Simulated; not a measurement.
## MgH2 (P4_2/mnm): the HSE06 gap against the k mesh of the hybrid

Aim: see how gap, energy and time of MgH2 (P4_2/mnm) follow the k mesh of the hybrid.

Calculated with the unnamed code; DFT, HSE06, plane waves, PAW.

## Step 1: The structure

The structure is tetragonal, space group P4_2/mnm (No. 136). Conventional cell: a = 4.517 Å, b = 4.517 Å, c = 3.021 Å, α = 90.00°, β = 90.00°, γ = 90.00°. Nearest to Mg lie 6 H at 1.95 Å. Nearest to H lie 3 Mg at 1.95 Å. Farther neighbours are not listed.

The cell and positions come from the Crystallography Open Database and are kept as given unless a step says otherwise. The default PAW set here is soft_2. Its files were made with PBE.

## Step 2: k mesh of the hybrid: 2×2×2

input.yaml reads:

```yaml
crystal:
  lattice:
    - [4.5168, 0.0, 0.0]
    - [0.0, 4.5168, 0.0]
    - [0.0, 0.0, 3.0205]
  atoms:
    - { symbol: Mg, position: [0.0, 0.0, 0.0] }
    - { symbol: Mg, position: [0.5, 0.5, 0.5] }
    - { symbol: H, position: [0.306, 0.306, 0.0] }
    - { symbol: H, position: [0.194, 0.806, 0.5] }
    - { symbol: H, position: [0.694, 0.694, 0.0] }
    - { symbol: H, position: [0.806, 0.194, 0.5] }
kpoints:
  mp_grid: { grid: [2, 2, 2] }
  band_path:
    path:
      - [0.0, 0.0, 0.0]
      - [0.0, 0.5, 0.0]
      - [0.5, 0.5, 0.0]
      - [0.0, 0.0, 0.5]
      - [0.0, 0.5, 0.5]
      - [0.5, 0.5, 0.5]
      - [0.1666666667, 0.1666666667, 0.125]
      - [0.4, 0.4, 0.5]
      - [0.35, 0.35, 0.5]
    npoints: 1
hamiltonian:
  xc: hse06
scf:
  occupations: { method: fixed }
  n_extra_bands: 6
output:
  eigenvalues: true
  write_density: true
  write_potential: true
  elf: true
  volumetric_format: npy
```

Started as:

```sh
$ dft run input.yaml --threads 3 --pin off --max-ram 92160MiB --backend cuda --events-out ev --progress --plain --runs-dir out --devices 1 --max-vram 13GiB  # rebuilt from the run's record
```

Numbers of over 12 decimals in the logs are rounded to 6 here.

What it wrote:

```text
scf.n_extra_bands = 6 over 12 filled bands (N_el = 24.0): the run solves 18 bands
exact exchange: scf.exx.singularity resolves to wigner_seitz, which cuts the screened interaction at the faces of the exchange supercell's Wigner-Seitz cell, so that each pair interacts once, at the shortest of its separations (the periodic images that this leaves out come, for a point-like exchange hole, to about 0.107 eV on a filled level). The cut falls within the interaction's reach, and what an exchange supercel [...]
GPUs: using 1 of 1 available (devices: 1).
Engine: dft, x86_64-unknown-linux-gnu
Pseudopotentials: kind: paw
Pseudopotential: Mg, paw, valence charge 10, recommended cutoff 420 eV (normal), Mg.paw
Pseudopotential: H, paw, valence charge 1, recommended cutoff 420 eV (normal), H.paw
Functional definition: HSE06
  parameter a = 0.25
  parameter omega = 0.11/bohr
  exchange = pbe_x - a*pbe_x_sr(omega) + a*exact_x_sr(omega)
  correlation = pbe_c
davidson cushion auto → on  (no smearing: the cushion is to keep the highest requested band from converging to the state above it; pin scf.eigensolver.cushion to override)
device memory: the entry about to start is reckoned to put 0.9 GiB on a device that reports 53.4 GiB free (of which the cap on the GPU budget leaves the run 13.0 GiB)
GPU FFT provider: cuFFT
GPU libraries: cuBLAS 13.8.2, cuFFT 12.4.0, cuSOLVER 12.3.4
Crystal: 6 atoms, lattice volume = 61.623 Å³
Basis set: ecut = 420 eV, 1195 PW (Γ)
Bands: 18, of which v1, the nominal top of the filled ones, is band 12 counted from 1 (11 counted from 0)
Symmetry: 16 space group operations
Space group: P42/mnm (ITA 136), of the structure as read, at distance tolerance 3.9e-5 Å
k-points: 6 of 8
Non-local potential: Mg, projectors of the file, l = 0: 3, l = 1: 2, l = 2: 1
Non-local potential: H, projectors of the file, l = 0: 2, l = 1: 1
PAW form: soft (Blöchl's): semilocal exchange-correlation on the pseudo side does not see the compensation charge
PAW frozen core: Mg, regenerated for the run's functional, and the local potential with it (the file was generated under x = pbe(κ = 0.804, μ = 0.219515), c = pbe(β = 0.066725))
PAW one-centre angular grid: Mg, 110 points (default); XC on 96 Gauss nodes
PAW one-centre angular grid: H, 110 points (default); XC on 64 Gauss nodes
Initial density: superposition of atomic densities (neutral atoms: chi_scale 0, normalization atom), corrected by the library's trained network
Initial wavefunctions: pseudopotential atomic-orbital guess
GPU buffer pool allocated for 24576 grid points (all kernels)
GPU transforms: local potential and band sums: pruned to the plane-wave sphere, on 32×32×24
Functional: x = pbe(κ = 0.804, μ = 0.219515), c = pbe(β = 0.066725), warm-up for x = pbe(κ = 0.804, μ = 0.219515) + 0.25 (exact − pbe) at short range (hse, ω = 0.207870 Å⁻¹), c = pbe(β = 0.066725); HSE06 as pw.x's `hse` composes it (authors' and Libxc's form: `xc: wpbeh`)
SCF iter   1: F=—  HF=-3911.983194 eV  |F-HF|=—  |Δ(HF+E_count)|=         —  Δρ=1.11e-3  dr2=7.97e-4  ethr=1.77e-3  ⟨swp⟩=4.0  Hψ=790  notcnv=0
preconditioner: auto → none  [insulator: Δε(μ)=3.924 eV  Ē_g=10.272 eV  n_scr=10 (ndim 8)  ℏωp=13.4 eV  f_vac=0.000]
SCF iter   2: F=-3911.983533 eV  HF=-3911.983423 eV  |F-HF|=1.10e-4  |Δ(HF+E_count)|=   2.29e-4  Δρ=4.84e-4  dr2=1.54e-4  ethr=3.32e-6  ⟨swp⟩=5.2  Hψ=299  notcnv=0  defer=8
SCF 1 stopped early in 2 iterations: F = -3911.983533 eV  dr2 = 1.54e-4
  greatest PAW one-centre occupation: 1.000 electrons in one spin orbital (limit 2), on the Mg atom at site 0 (counted from 0), in its partial waves of l = 0
device memory: the entry about to start is reckoned to put 1.5 GiB on a device that reports 53.4 GiB free (of which the cap on the GPU budget leaves the run 13.0 GiB)
GPU FFT provider: cuFFT
GPU libraries: cuBLAS 13.8.2, cuFFT 12.4.0, cuSOLVER 12.3.4
Initial density: handed on by an earlier stage of this run
[...]
preconditioner: auto → none  [insulator: Δε(μ)=5.064 eV  Ē_g=11.730 eV  n_scr=10 (ndim 8)  ℏωp=13.4 eV  f_vac=0.000]
SCF iter   2: F=—  HF=-3912.875223 eV  |F-HF|=—  |Δ(HF+E_count)|=   2.51e-3  Δρ=1.29e-3  dr2=8.48e-4  ethr=6.42e-6  ⟨swp⟩=3.0  Hψ=290  notcnv=0
iter 3 solved again at ethr=6.57e-8 eV; its pass at ethr=2.06e-6 eV (dr2=1.58e-5 eV) is discarded
SCF iter   3: F=—  HF=-3912.875157 eV  |F-HF|=—  |Δ(HF+E_count)|=   6.62e-5  Δρ=2.50e-4  dr2=3.44e-4  ethr=6.57e-8  ⟨swp⟩=2.8  Hψ=545  notcnv=0
SCF iter   4: F=—  HF=-3912.878554 eV  |F-HF|=—  |Δ(HF+E_count)|=   3.40e-3  Δρ=3.51e-4  dr2=5.15e-5  ethr=6.51e-8  ⟨swp⟩=4.2  Hψ=445  notcnv=0
SCF iter   5: F=—  HF=-3912.878530 eV  |F-HF|=—  |Δ(HF+E_count)|=   2.39e-5  Δρ=2.67e-5  dr2=4.22e-6  ethr=6.51e-8  ⟨swp⟩=3.2  Hψ=343  notcnv=0
SCF iter   6: F=-3912.878559 eV  HF=-3912.878560 eV  |F-HF|=6.82e-7  |Δ(HF+E_count)|=   3.04e-5  Δρ=4.97e-5  dr2=1.30e-6  ethr=7.01e-10  ⟨swp⟩=4.8  Hψ=427  notcnv=0
SCF 2 stopped early in 6 iterations: F = -3912.878559 eV  dr2 = 1.30e-6
  greatest PAW one-centre occupation: 1.000 electrons in one spin orbital (limit 2), on the Mg atom at site 1 (counted from 0), in its partial waves of l = 0
hybrid outer 1: dexx = +3.545e-3 eV, tail = 4.42e-5 eV
GPU FFT provider: cuFFT
GPU libraries: cuBLAS 13.8.2, cuFFT 12.4.0, cuSOLVER 12.3.4
GPU buffer pool allocated for 24576 grid points (all kernels)
GPU transforms: local potential and band sums: pruned to the plane-wave sphere, on 32×32×24
Exchange kernel: α = 0.2500, screened, ω = 0.2079 Å⁻¹, Wigner–Seitz truncation, v(0) = 748.2581 eV·Å³, q-mesh 2×2×2, nearest image of the exchange supercell L = 6.04 Å, pair-density grid 30×30×20, without the augmentation charges, whose exchange is taken in its separable form by FFT convolution over the k-point mesh (sized by the pseudopotential files, 32×32×24 at the most), smooth part of the exact exchange by density-matrix convolution in up to 216.5 MiB of GPU memory as planned if the GPU has room (build and FFT work areas not counted)
Frozen-core exchange: fock
SCF iter   1: F=—  HF=-3912.878439 eV  |F-HF|=—  |Δ(HF+E_count)|=         —  Δρ=3.91e-5  dr2=7.38e-7  ethr=9.21e-7  ⟨swp⟩=2.0  Hψ=240  notcnv=0
preconditioner: auto → none  [insulator: Δε(μ)=5.097 eV  Ē_g=11.743 eV  n_scr=10 (ndim 8)  ℏωp=13.4 eV  f_vac=0.000]
iter 2 solved again at ethr=4.77e-11 eV; its pass at ethr=2.88e-9 eV (dr2=1.14e-8 eV) is discarded
SCF iter   2: F=-3912.878438 eV  HF=-3912.878438 eV  |F-HF|=2.12e-8  |Δ(HF+E_count)|=   3.66e-7  Δρ=7.63e-6  dr2=3.91e-8  ethr=4.77e-11  ⟨swp⟩=2.8  Hψ=597  notcnv=0  defer=2
SCF 3 converged in 2 iterations: F = -3912.878438 eV  dr2 = 3.91e-8
hybrid outer 2: dexx = +1.309e-7 eV, tail = 1.04e-7 eV, Δε = 1.52e-3 eV (about 1.68e-4 eV left of the loop's levels)
device memory: the entry about to start is reckoned to put 0.4 GiB on a device that reports 53.3 GiB free (of which the cap on the GPU budget leaves the run 13.0 GiB)
NSCF: frozen V_eff on 9 k-points, pencils in batches of 32, up to order 80
hybrid SCF converged: 2 outer / 8 inner (+2 warm-up), last move |dexx| = 1.31e-7 eV, tail = 1.04e-7 eV
Stability not checked: this state was not tested for a lower state beside it, because the functional holds exact exchange (a hybrid, or Hartree-Fock), whose exchange loop this test does not read (fock_operator; see scf.lower_state_search)
Free energy (F): -3912.878439 eV
Frozen-core exchange: fock
Harris-Foulkes:  -3912.878439 eV  (|F-HF|=2.12e-8)
Internal energy: -3912.878439 eV  (E = F + TS)
E sigma→0 (E₀):  -3912.878439 eV
Fermi energy:    0.942029 eV
--- Per-component energies (eV) ---
  E_band       = -826.630094
  E_kinetic    = 208.471181
  E_local      = -3455.463086  (includes V_loc(G=0)·N_el)
  E_nonlocal   = 194.631391
  E_hartree    = 1240.748806
  E_xc         = -77.808356
  E_vxc        = -99.288643  (∫ρ·V_xc dr)
  E_exx        = -110.128915  (= α·E_x^exact, valence–valence)
  E_paw        = -494.119399  (= ΣΔE_a)
  E_vpaw       = 63.783831  (= ΣTr[D̂ρ^β])
  E_aug_tail   = -0.005255  (compensation charges beyond the density's cutoff)
  E_ewald      = -1419.135044
  E_core_change = -0.069762  (= ΣΔE_core)
  E_smearing   = -0.000000  (= −TS)
  E_closure    = -0.000000  (closes the sum)
  Σ components = -3912.878439   (vs F -3912.878439, Δ=0.00e0)
--- Band table (eV; the first three rows and the last of 6) ---
  k-point 0: bands = [... 8 lower, -5.9898, -0.5042, -0.5042, 0.6108, 6.8382, 7.3116, 11.4935, 11.4935, ... 2 higher]
  k-point 1: bands = [... 8 lower, -2.2469, -2.2469, 0.9420, 0.9420, 8.5777, 8.5777, 9.0771, 9.0771, ... 2 higher]
  k-point 2: bands = [... 8 lower, -4.1824, -4.1824, 0.5315, 0.5315, 7.5187, 7.5187, 12.4486, 12.4486, ... 2 higher]
  k-point 5: bands = [... 8 lower, -1.0495, -1.0495, 0.0087, 0.0087, 6.0389, 6.0389, 6.2918, 6.2918, ... 2 higher]
```

Wall time 13 s (1 × NVIDIA H100 80GB HBM3 (shared by 6 runs) with 3 threads of AMD EPYC 7R13 (Zen 3), shared host); peak memory 1.1 GiB; 15 s of CPU time.

The column dr2 measures how far the density is from self-consistency, as an energy; F and HF (Harris–Foulkes) agree once it is small.

This step gave:

| Item | Value |
| --- | --- |
| gap | 4.792 eV |
| valence top at | k = (0.167, 0.167, 0.125) |
| conduction bottom at | k = (0.400, 0.400, 0.500) |
| least direct gap | 5.721 eV |
| exact-exchange fraction | 0.25 |

The gap is indirect, with the least direct gap 0.93 eV higher.

## Step 3: k mesh of the hybrid: 2×2×4

Edit input.yaml of step 2 so:

```diff
@@ -13,3 +13,3 @@
 kpoints:
-  mp_grid: { grid: [2, 2, 2] }
+  mp_grid: { grid: [2, 2, 4] }
   band_path:
@@ -33,5 +33 @@
   eigenvalues: true
-  write_density: true
-  write_potential: true
-  elf: true
-  volumetric_format: npy
```

What it wrote:

```text
[...]
GPUs: using 1 of 1 available (devices: 1).
[...]
GPU FFT provider: cuFFT
GPU libraries: cuBLAS 13.8.2, cuFFT 12.4.0, cuSOLVER 12.3.4
Crystal: 6 atoms, lattice volume = 61.623 Å³
Basis set: ecut = 420 eV, 1195 PW (Γ)
Bands: 18, of which v1, the nominal top of the filled ones, is band 12 counted from 1 (11 counted from 0)
[... 1 set-up line as in the run before ...]
[...]
k-points: 9 of 16
[...]
Fermi energy:    0.962040 eV
[...]
--- Band table (eV; the first three rows and the last of 9) ---
  k-point 0: bands = [... 8 lower, -5.9952, -0.5353, -0.5353, 0.5775, 6.8352, 7.3067, 11.4871, 11.4871, ... 2 higher]
  k-point 1: bands = [... 8 lower, -4.9687, 0.1062, 0.1062, 0.2970, 7.4188, 7.8981, 9.8716, 11.3068, ... 2 higher]
  k-point 2: bands = [... 8 lower, -2.2165, -2.2165, 0.9620, 0.9620, 8.5705, 8.5705, 9.0460, 9.0460, ... 2 higher]
  k-point 8: bands = [... 8 lower, -1.0234, -1.0234, 0.0374, 0.0374, 6.0258, 6.0258, 6.2727, 6.2727, ... 2 higher]
[key lines of the parts left out:]
Free energy (F): -3912.992656 eV
```

Wall time 12 s (1 × NVIDIA H100 80GB HBM3 (shared by 6 runs) with 3 threads); peak memory 1.1 GiB; 11 s of CPU time.

This step gave:

- gap: 4.811 eV
- valence top at: k = (0.167, 0.167, 0.125)
- conduction bottom at: k = (0.400, 0.400, 0.500)
- least direct gap: 5.681 eV

The gap is 4.811 eV, +0.019 eV from the run before at this level.

## Step 4: The series

Differences are against the last row; a negative gap means that bands overlap, and a run with a band path holds that path's time. Times are wall times on 1 × NVIDIA H100 80GB HBM3 (shared by 6 runs) with 3 threads of AMD EPYC 7R13 (Zen 3), shared host, good to a factor of about two.

```tsv
k mesh of the hybrid	gap (eV)	direct gap (eV)	gap error (eV)	energy error (meV/atom)	irreducible k	time
2×2×2	4.792	5.721	−0.019	+19.0	6	13 s
2×2×4	4.811	5.681	+0.000	+0.0	9	12 s
```

## Step 5: Summary of results

```json
{"2×2×2": "4.792 eV", "2×2×4": "4.811 eV"}
```

In words: The gap holds to 0.02 eV from 2×2×2 on, the cheapest setting tried. At 2×2×2 the gap is off by −0.019 eV and the energy by +19 meV/atom. The gap is read over the mesh and added points near the edges, so meshes differ mainly through the density and, for a hybrid, the exchange operator.

[Paths, hosts, dates, memory and timing lines, banners, echoed tables and standing remarks are left out of the program output.]

[Logs are printed without paths, hosts, clocks, repeated set-up lines and the standing remarks that a program may print on its own settings, such as how far it seeks lower states.]

[Runs of the session that timed out or met a known fault of the program may be left out.]

[Cells called generated may have been cut or substituted from an entry of the Crystallography Open Database or the Materials Project.]

[Hosts, paths, dates, database ids (printed as entryN), source tags and the programs' standing remarks are cut or masked in the printed files.]
